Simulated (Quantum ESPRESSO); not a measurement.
**K2Se: deformation potentials from strained cells**

What does a small strain do to the gap and valleys of K2Se? The cell was relaxed beforehand at this level; its volume lies 10.2 % under that of the starting entry.

Program: Quantum ESPRESSO 7.5. Level of theory: DFT LDA, scalar-relativistic, plane waves, GBRV ultrasoft pseudopotentials. Results are calculated unless marked as measured.

**1. The structure**

Symmetry: Fm-3m, No. 225, cubic system. The conventional cell has a = 7.407 Å, b = 7.407 Å, c = 7.407 Å, α = 90.00°, β = 90.00°, γ = 90.00°. Nearest to K lie 4 Se at 3.21 Å. Nearest to Se lie 8 K at 3.21 Å. Farther neighbours and most contacts between anions are not listed.

**2. Ground state**

The self-consistent density of the unstrained cell, on which its band runs build.

The input, scf.in:

```
 &control
    calculation='scf',
    prefix='x',
    outdir='./tmp',
    pseudo_dir='./pseudo',
    tprnfor=.true.,
    tstress=.true.,
 /
 &system
    ibrav=0,
    nat=3,
    ntyp=2,
    ecutwfc=40.0,
    ecutrho=240.0,
    occupations='fixed',
    nbnd=14,
 /
 &electrons
    conv_thr=1.0d-12,
    mixing_beta=0.7,
    electron_maxstep=100,
 /
ATOMIC_SPECIES
 K      39.0983  K.upf
 Se     78.9710  Se.upf
CELL_PARAMETERS angstrom
     0.000000000    3.703401391    3.703401391
     3.703401391    0.000000000    3.703401391
     3.703401391    3.703401391    0.000000000
ATOMIC_POSITIONS crystal
 K      0.250000000   0.250000000   0.250000000
 K      0.750000000   0.750000000   0.750000000
 Se     0.000000000   0.000000000   0.000000000
K_POINTS automatic
 6 6 6 0 0 0
```

Run with:

```bash
> OMP_NUM_THREADS=1 mpirun -n 4 pw.x -nk 4 -in scf.in > scf.out
```

The log of the run:

```text
Program PWSCF v.7.5

     This program is part of the open-source Quantum ESPRESSO suite
     for quantum simulation of materials; please cite
         "P. Giannozzi et al., J. Phys.:Condens. Matter 21 395502 (2009);
         "P. Giannozzi et al., J. Phys.:Condens. Matter 29 465901 (2017);
         "P. Giannozzi et al., J. Chem. Phys. 152 154105 (2020);
     in publications or presentations arising from this work. More details at

     Message from routine setup:
[...]
Total force =     0.000000     Total SCF correction =     0.000000

     Computing stress (Cartesian axis) and pressure

          total   stress  (Ry/bohr**3)                   (kbar)     P=       -4.02
[...]
0.00000000  -0.00002733   0.00000000            0.00       -4.02        0.00
   0.00000000   0.00000000  -0.00002733            0.00        0.00       -4.02

     Writing all to output data dir ./tmp/x.save/ :
     XML data file, charge density, pseudopotentials, collected wavefunctions

   JOB DONE.
[key lines of the parts left out:]
!    total energy              =    -157.36225845 Ry
convergence has been achieved in  19 iterations
```

Elapsed: 13 s, on 4 MPI ranks of Arm Neoverse V2, shared host; peak memory 0.1 GiB.

Numbers from this step:

```yaml
free_energy: -2141.0226 eV
energy_per_atom: -713.6742 eV
volume_per_atom: 33.86 Å³
pressure: -0.4020 GPa
gap_on_the_ground_state_mesh: 2.110 eV
```

At this level the gap is 2.11 eV on the k-mesh of the self-consistent run, which can miss the band edges.

**3. Effective masses**

Central differences along 13 directions give the curvature at each extremum. Two step lengths are used, which the caption names.

The input, bands.in:

```
 &control
  verbosity = 'high'
    calculation='bands',
    prefix='x',
    outdir='./tmp',
    pseudo_dir='./pseudo',
 /
 &system
  nbnd = 21
    ibrav=0,
    nat=3,
    ntyp=2,
    ecutwfc=40.0,
    ecutrho=240.0,
    occupations='fixed',
 /
 &electrons
  diago_full_acc = .true.
  diago_thr_init = 1.0d-9
    conv_thr=1.0d-12,
    mixing_beta=0.7,
    electron_maxstep=100,
 /
ATOMIC_SPECIES
 K      39.0983  K.upf
 Se     78.9710  Se.upf
CELL_PARAMETERS angstrom
     0.000000000    3.703401391    3.703401391
     3.703401391    0.000000000    3.703401391
     3.703401391    3.703401391    0.000000000
ATOMIC_POSITIONS crystal
 K      0.250000000   0.250000000   0.250000000
 K      0.750000000   0.750000000   0.750000000
 Se     0.000000000   0.000000000   0.000000000
K_POINTS crystal
 106
   0.000000000  0.000000000  0.000000000 1
   0.000000000  0.004715317  0.004715317 1
   0.004715317  0.000000000  0.004715317 1
   0.004715317  0.004715317  0.000000000 1
   0.003334233  0.003334233  0.006668465 1
  -0.003334233  0.003334233  0.000000000 1
   0.003334233  0.006668465  0.003334233 1
  -0.003334233  0.000000000  0.003334233 1
      [... 98 more points cut here ...]
```

Run with:

```bash
> OMP_NUM_THREADS=1 mpirun -n 4 pw.x -nk 4 -in bands.in > bands.out
```

The log of the run:

```text
[banner, memory and clock lines left out]
Program PWSCF v.7.5

     Atomic positions and unit cell read from directory:
     ./tmp/x.save/

     Message from routine setup:
     using ibrav=0 with symmetry is DISCOURAGED, use correct ibrav instead

     G-vector sticks info

     bravais-lattice index     =            0
     lattice parameter (alat)  =       9.8973  a.u.
     unit-cell volume          =     685.5339 (a.u.)^3
     number of atoms/cell      =            3
     number of atomic types    =            2
     number of electrons       =        24.00
[...]
10.2522  10.2522  10.8178  10.8193  10.8193

          k = 0.0000 0.0067-0.0000 (  2891 PWs)   bands (ev):

[...]
10.2522  10.2522  10.8178  10.8193  10.8193

          k =-0.0000 0.0000 0.0067 (  2891 PWs)   bands (ev):

[...]
10.2522  10.2522  10.8178  10.8193  10.8193

     [... levels at further points cut ...]
          k =-0.6686-0.0385-0.0385 (  2925 PWs)   bands (ev):

   -26.0484 -26.0188 -10.1645  -9.9574  -9.9564  -9.5909  -9.5902  -9.5571
    -7.1113   1.8229   2.7275   2.7422   5.9424   7.6903   9.0361   9.4675
     9.9990  10.0678  10.4796  10.6765  10.7577

     XML data file, pseudopotentials, collected wavefunctions
```

Wall time 55 s (4 MPI ranks); peak memory 0.09 GiB.

This step gave:

* gap: 2.11 eV
* least direct gap at the extrema: 2.359 eV

Principal masses from central differences at 0.008 and 0.03 1/Å; none where several bands meet, where no mass tensor could be fitted or where the gap at the point is too small for a parabola; 0.04 and 0.08 1/Å away from Γ, extrapolated to zero step, since the plane-wave count jumps with k. Band extrema:

| band | point | k1 | k2 | k3 | valleys in the zone | degeneracy | E - E_VBM (eV) | direct gap there (eV) | m1 (m_e) | m2 (m_e) | m3 (m_e) | DOS mass of one valley (m_e) | conductivity mass (m_e) | non-parabolicity (1/eV) |
| --- | --- | --- | --- | --- | --- | --- | --- | --- | --- | --- | --- | --- | --- | --- |
| conduction | Γ | 0 | 0 | 0 | 1 | 1 | 2.11 | 2.359 | 0.301 | 0.301 | 0.301 | 0.301 | 0.301 | - |
| valence | X | 0 | 0.5 | 0.5 | 3 | 2 | 0 | 3.173 | - | - | - | - | - | - |

The refined gap is 2.110 eV, within a few meV of the value on the ground-state mesh.

**4. Ground state of the strained cell: uniform, +1 %**

Uniform scaling of the cell gives the volume potentials and the stiffness against it.

The cell differs from the one that the last finished run ended in (a 5.237 → 5.290 Å, b 5.237 → 5.290 Å, c 5.237 → 5.290 Å).

Changes to scf.in since step 2:

```diff
@@ -18,3 +18,3 @@
  &electrons
-    conv_thr=1.0d-12,
+    conv_thr=1.0d-10,
     mixing_beta=0.7,
@@ -26,5 +26,5 @@
 CELL_PARAMETERS angstrom
-     0.000000000    3.703401391    3.703401391
-     3.703401391    0.000000000    3.703401391
-     3.703401391    3.703401391    0.000000000
+     0.000000000    3.740435405    3.740435405
+     3.740435405    0.000000000    3.740435405
+     3.740435405    3.740435405    0.000000000
 ATOMIC_POSITIONS crystal
@@ -34,2 +34,2 @@
 K_POINTS automatic
- 6 6 6 0 0 0
+ 4 4 4 0 0 0
```

Run with:

```bash
> OMP_NUM_THREADS=1 mpirun -n 4 pw.x -nk 4 -in scf.in > scf.out
```

The log of the run:

```text
[banner, memory and clock lines left out]
Program PWSCF v.7.5

     Message from routine setup:
     using ibrav=0 with symmetry is DISCOURAGED, use correct ibrav instead

     G-vector sticks info

     bravais-lattice index     =            0
     lattice parameter (alat)  =       9.9962  a.u.
     unit-cell volume          =     706.3063 (a.u.)^3
     number of atoms/cell      =            3
     number of atomic types    =            2
     number of electrons       =        24.00
[...]
atom    3 type  2   force =     0.00000000   -0.00000000   -0.00000000

     Total force =     0.000000     Total SCF correction =     0.000000

     Computing stress (Cartesian axis) and pressure

          total   stress  (Ry/bohr**3)                   (kbar)     P=      -10.14
[...]
-0.00000000  -0.00006891  -0.00000000           -0.00      -10.14       -0.00
   0.00000000  -0.00000000  -0.00006891            0.00       -0.00      -10.14

     XML data file, charge density, pseudopotentials, collected wavefunctions
[key lines of the parts left out:]
!    total energy              =    -157.36226757 Ry
convergence has been achieved in  19 iterations
```

Elapsed: 8.6 s, on 4 MPI ranks; peak memory 0.21 GiB.

A gap read on the k-mesh alone can miss the band edges.

**5. Strained cell: uniform, +1 %**

The levels at the band extrema in this cell.

The input, bands.in:

```
 &control
  verbosity = 'high'
    calculation='bands',
    prefix='x',
    outdir='./tmp',
    pseudo_dir='./pseudo',
 /
 &system
  nbnd = 19
    ibrav=0,
    nat=3,
    ntyp=2,
    ecutwfc=40.0,
    ecutrho=240.0,
    occupations='fixed',
 /
 &electrons
  diago_full_acc = .true.
  diago_thr_init = 1.0d-9
    conv_thr=1.0d-10,
    mixing_beta=0.7,
    electron_maxstep=100,
 /
ATOMIC_SPECIES
 K      39.0983  K.upf
 Se     78.9710  Se.upf
CELL_PARAMETERS angstrom
     0.000000000    3.740435405    3.740435405
     3.740435405    0.000000000    3.740435405
     3.740435405    3.740435405    0.000000000
ATOMIC_POSITIONS crystal
 K      0.250000000   0.250000000   0.250000000
 K      0.750000000   0.750000000   0.750000000
 Se     0.000000000   0.000000000   0.000000000
K_POINTS crystal
 4
   0.000000000  0.000000000  0.000000000 1
   0.000000000  0.500000000  0.500000000 1
   0.500000000  0.000000000  0.500000000 1
   0.500000000  0.500000000  0.000000000 1
```

Run with:

```bash
> OMP_NUM_THREADS=1 mpirun -n 4 pw.x -nk 4 -in bands.in > bands.out
```

The log of the run:

```text
[banner, memory and clock lines left out]
Program PWSCF v.7.5

     Atomic positions and unit cell read from directory:
     ./tmp/x.save/

     Message from routine setup:
     using ibrav=0 with symmetry is DISCOURAGED, use correct ibrav instead

     G-vector sticks info

     bravais-lattice index     =            0
     lattice parameter (alat)  =       9.9962  a.u.
     unit-cell volume          =     706.3063 (a.u.)^3
     number of atoms/cell      =            3
     number of atomic types    =            2
     number of electrons       =        24.00
[...]
9.9492   9.9492  10.4670

          k = 0.7071 0.0000 0.0000 (  3026 PWs)   bands (ev):

   -26.3013 -26.2747 -10.3736 -10.1894 -10.1894  -9.8503  -9.8503  -9.8196
[...]
9.7818   9.7818  10.0409

          k = 0.0000 0.7071 0.0000 (  3026 PWs)   bands (ev):

[...]
9.7818   9.7818  10.0409

          k = 0.0000 0.0000 0.7071 (  3026 PWs)   bands (ev):

   -26.3013 -26.2747 -10.3736 -10.1894 -10.1894  -9.8503  -9.8503  -9.8196
    -7.3239   1.6406   2.5383   2.5383   5.7187   7.4047   8.8170   9.2635
     9.7818   9.7818  10.0409

     XML data file, pseudopotentials, collected wavefunctions
```

It took 3.5 s on 4 MPI ranks; peak memory 0.21 GiB.

From the highest filled level of the list; bands 1 to 12 are filled. Levels at the listed points:

| k1 | k2 | k3 | band 10 (eV) | band 11 (eV) | band 12 (eV) | band 13 (eV) | band 14 (eV) | band 15 (eV) |
| --- | --- | --- | --- | --- | --- | --- | --- | --- |
| 0 | 0 | 0 | -0.2158 | -0.2158 | -0.2158 | 2.048 | 5.159 | 5.159 |
| 0 | 0.5 | 0.5 | -0.8977 | 0 | 0 | 3.18 | 4.866 | 6.279 |
| 0.5 | 0 | 0.5 | -0.8977 | 0 | 0 | 3.18 | 4.866 | 6.279 |
| 0.5 | 0.5 | 0 | -0.8977 | 0 | 0 | 3.18 | 4.866 | 6.279 |

**6. Ground state of the strained cell: uniform, -1 %**

The opposite sign, so that central differences cancel the even orders.

The cell differs from the one that the last finished run ended in (a 5.290 → 5.185 Å, b 5.290 → 5.185 Å, c 5.290 → 5.185 Å).

Changes to scf.in since step 4:

```diff
@@ -26,5 +26,5 @@
 CELL_PARAMETERS angstrom
-     0.000000000    3.740435405    3.740435405
-     3.740435405    0.000000000    3.740435405
-     3.740435405    3.740435405    0.000000000
+     0.000000000    3.666367377    3.666367377
+     3.666367377    0.000000000    3.666367377
+     3.666367377    3.666367377    0.000000000
 ATOMIC_POSITIONS crystal
```

Run with:

```bash
> OMP_NUM_THREADS=1 mpirun -n 4 pw.x -nk 4 -in scf.in > scf.out
```

The log of the run:

```text
[banner, memory and clock lines left out]
Program PWSCF v.7.5

     Message from routine setup:
     using ibrav=0 with symmetry is DISCOURAGED, use correct ibrav instead

     G-vector sticks info

     bravais-lattice index     =            0
     lattice parameter (alat)  =       9.7983  a.u.
     unit-cell volume          =     665.1729 (a.u.)^3
     number of atoms/cell      =            3
     number of atomic types    =            2
     number of electrons       =        24.00
[...]
atom    3 type  2   force =     0.00000000    0.00000000    0.00000000

     Total force =     0.000000     Total SCF correction =     0.000000

     Computing stress (Cartesian axis) and pressure

          total   stress  (Ry/bohr**3)                   (kbar)     P=        2.96
[...]
0.00000000   0.00002010   0.00000000            0.00        2.96        0.00
   0.00000000   0.00000000   0.00002010            0.00        0.00        2.96

     XML data file, charge density, pseudopotentials, collected wavefunctions
[key lines of the parts left out:]
!    total energy              =    -157.36114871 Ry
convergence has been achieved in  20 iterations
```

Run time: 6.5 s. Hardware: 4 MPI ranks; peak memory 0.21 GiB; 26 s of CPU time.

The run ends at a pressure of 0.30 GPa.

**7. Strained cell: uniform, -1 %**

Changes to bands.in since step 5:

```diff
@@ -27,5 +27,5 @@
 CELL_PARAMETERS angstrom
-     0.000000000    3.740435405    3.740435405
-     3.740435405    0.000000000    3.740435405
-     3.740435405    3.740435405    0.000000000
+     0.000000000    3.666367377    3.666367377
+     3.666367377    0.000000000    3.666367377
+     3.666367377    3.666367377    0.000000000
 ATOMIC_POSITIONS crystal
```

Run with:

```bash
> OMP_NUM_THREADS=1 mpirun -n 4 pw.x -nk 4 -in bands.in > bands.out
```

The log of the run:

```text
[banner, memory and clock lines left out]
Program PWSCF v.7.5

     Atomic positions and unit cell read from directory:
     ./tmp/x.save/

     Message from routine setup:
     using ibrav=0 with symmetry is DISCOURAGED, use correct ibrav instead

     G-vector sticks info

     bravais-lattice index     =            0
     lattice parameter (alat)  =       9.7983  a.u.
     unit-cell volume          =     665.1729 (a.u.)^3
     number of atoms/cell      =            3
     number of atomic types    =            2
     number of electrons       =        24.00
[...]
10.5687  10.5687  11.1869

          k = 0.7071 0.0000 0.0000 (  2874 PWs)   bands (ev):

   -25.7882 -25.7545  -9.9631  -9.7237  -9.7237  -9.3171  -9.3171  -9.2805
[...]
10.3630  10.3630  10.8176

          k = 0.0000 0.7071 0.0000 (  2874 PWs)   bands (ev):

[...]
10.3630  10.3630  10.8176

          k = 0.0000 0.0000 0.7071 (  2874 PWs)   bands (ev):

   -25.7882 -25.7545  -9.9631  -9.7237  -9.7237  -9.3171  -9.3171  -9.2805
    -6.8808   1.9876   2.9639   2.9639   6.1246   7.9189   9.2765   9.9991
    10.3630  10.3630  10.8176

     XML data file, pseudopotentials, collected wavefunctions
```

The job ended after 3.1 s (4 MPI ranks; peak memory 0.21 GiB).

From the highest filled level of the list; bands 1 to 12 are filled. Levels at the listed points:

| k1 | k2 | k3 | band 10 (eV) | band 11 (eV) | band 12 (eV) | band 13 (eV) | band 14 (eV) | band 15 (eV) |
| --- | --- | --- | --- | --- | --- | --- | --- | --- |
| 0 | 0 | 0 | -0.286 | -0.286 | -0.286 | 2.171 | 5.139 | 5.139 |
| 0 | 0.5 | 0.5 | -0.9763 | 0 | 0 | 3.161 | 4.955 | 6.313 |
| 0.5 | 0 | 0.5 | -0.9763 | 0 | 0 | 3.161 | 4.955 | 6.313 |
| 0.5 | 0.5 | 0 | -0.9763 | 0 | 0 | 3.161 | 4.955 | 6.313 |

**8. Ground state of the strained cell: along z, +1 %**

A stretch along z lowers the symmetry: it can split degenerate edges and shift valleys on the z axis against those on x and y.

The cell differs from the one that the last finished run ended in (a 5.185 → 5.264 Å, b 5.185 → 5.264 Å, c 5.185 → 5.237 Å, γ 60.0 → 59.7°).

Changes to scf.in since step 6:

```diff
@@ -26,5 +26,5 @@
 CELL_PARAMETERS angstrom
-     0.000000000    3.666367377    3.666367377
-     3.666367377    0.000000000    3.666367377
-     3.666367377    3.666367377    0.000000000
+     0.000000000    3.703401391    3.740435405
+     3.703401391    0.000000000    3.740435405
+     3.703401391    3.703401391    0.000000000
 ATOMIC_POSITIONS crystal
```

Run with:

```bash
> OMP_NUM_THREADS=1 mpirun -n 4 pw.x -nk 4 -in scf.in > scf.out
```

The log of the run:

```text
[banner, memory and clock lines left out]
Program PWSCF v.7.5

     Message from routine setup:
     using ibrav=0 with symmetry is DISCOURAGED, use correct ibrav instead

     G-vector sticks info

     bravais-lattice index     =            0
     lattice parameter (alat)  =       9.9469  a.u.
     unit-cell volume          =     692.3893 (a.u.)^3
     number of atoms/cell      =            3
     number of atomic types    =            2
     number of electrons       =        24.00
[...]
atom    3 type  2   force =    -0.00000000    0.00000000    0.00000000

     Total force =     0.000000     Total SCF correction =     0.000000

     Computing stress (Cartesian axis) and pressure

          total   stress  (Ry/bohr**3)                   (kbar)     P=       -6.18
[...]
0.00000000  -0.00003738  -0.00000000            0.00       -5.50       -0.00
  -0.00000000  -0.00000000  -0.00005134           -0.00       -0.00       -7.55

     XML data file, charge density, pseudopotentials, collected wavefunctions
[key lines of the parts left out:]
!    total energy              =    -157.36228362 Ry
convergence has been achieved in  24 iterations
```

Wall time 13 s (4 MPI ranks); peak memory 0.21 GiB.

The run ends at a pressure of -0.62 GPa.

**9. Strained cell: along z, +1 %**

Changes to bands.in since step 7:

```diff
@@ -27,5 +27,5 @@
 CELL_PARAMETERS angstrom
-     0.000000000    3.666367377    3.666367377
-     3.666367377    0.000000000    3.666367377
-     3.666367377    3.666367377    0.000000000
+     0.000000000    3.703401391    3.740435405
+     3.703401391    0.000000000    3.740435405
+     3.703401391    3.703401391    0.000000000
 ATOMIC_POSITIONS crystal
```

Run with:

```bash
> OMP_NUM_THREADS=1 mpirun -n 4 pw.x -nk 4 -in bands.in > bands.out
```

The log of the run:

```text
[banner, memory and clock lines left out]
Program PWSCF v.7.5

     Atomic positions and unit cell read from directory:
     ./tmp/x.save/

     Message from routine setup:
     using ibrav=0 with symmetry is DISCOURAGED, use correct ibrav instead

     G-vector sticks info

     bravais-lattice index     =            0
     lattice parameter (alat)  =       9.9469  a.u.
     unit-cell volume          =     692.3893 (a.u.)^3
     number of atoms/cell      =            3
     number of atomic types    =            2
     number of electrons       =        24.00
[...]
10.1914  10.1914  10.6899

          k = 0.7107 0.0000 0.0000 (  2962 PWs)   bands (ev):

   -26.1328 -26.1061 -10.2427 -10.0467 -10.0229  -9.6801  -9.6727  -9.6427
[...]
9.9070   9.9940  10.3134

          k = 0.0000 0.7107 0.0000 (  2962 PWs)   bands (ev):

[...]
9.9070   9.9940  10.3134

          k = 0.0000 0.0000 0.7036 (  2962 PWs)   bands (ev):

   -26.1360 -26.1030 -10.2280 -10.0417 -10.0417  -9.6760  -9.6760  -9.6458
    -7.1779   1.7421   2.6856   2.6856   5.8379   7.5936   8.9498   9.4451
    10.0155  10.0155  10.2484

     XML data file, pseudopotentials, collected wavefunctions
```

The job ended after 3.4 s (4 MPI ranks; peak memory 0.21 GiB; 13 s of CPU time).

From the highest filled level of the list; bands 1 to 12 are filled. Levels at the listed points:

| k1 | k2 | k3 | band 10 (eV) | band 11 (eV) | band 12 (eV) | band 13 (eV) | band 14 (eV) | band 15 (eV) |
| --- | --- | --- | --- | --- | --- | --- | --- | --- |
| 0 | 0 | 0 | -0.2552 | -0.2439 | -0.2439 | 2.079 | 5.123 | 5.164 |
| 0 | 0.5 | 0.5 | -0.9277 | -0.0181 | -0.0121 | 3.172 | 4.876 | 6.288 |
| 0.5 | 0 | 0.5 | -0.9277 | -0.0181 | -0.0121 | 3.172 | 4.876 | 6.288 |
| 0.5 | 0.5 | 0 | -0.9435 | 0 | 0 | 3.152 | 4.908 | 6.264 |

(Continued in part 2 of 2.)

[Launcher and loader lines and one remark on files are left out of these logs.]

[Logs are printed without paths, hosts, clocks, repeated set-up lines and the standing remarks that a program may print on its own settings, such as how far it seeks lower states.]

[Hosts, paths, dates, database ids (printed as entryN), source tags and the programs' standing remarks are cut or masked in the printed files.]
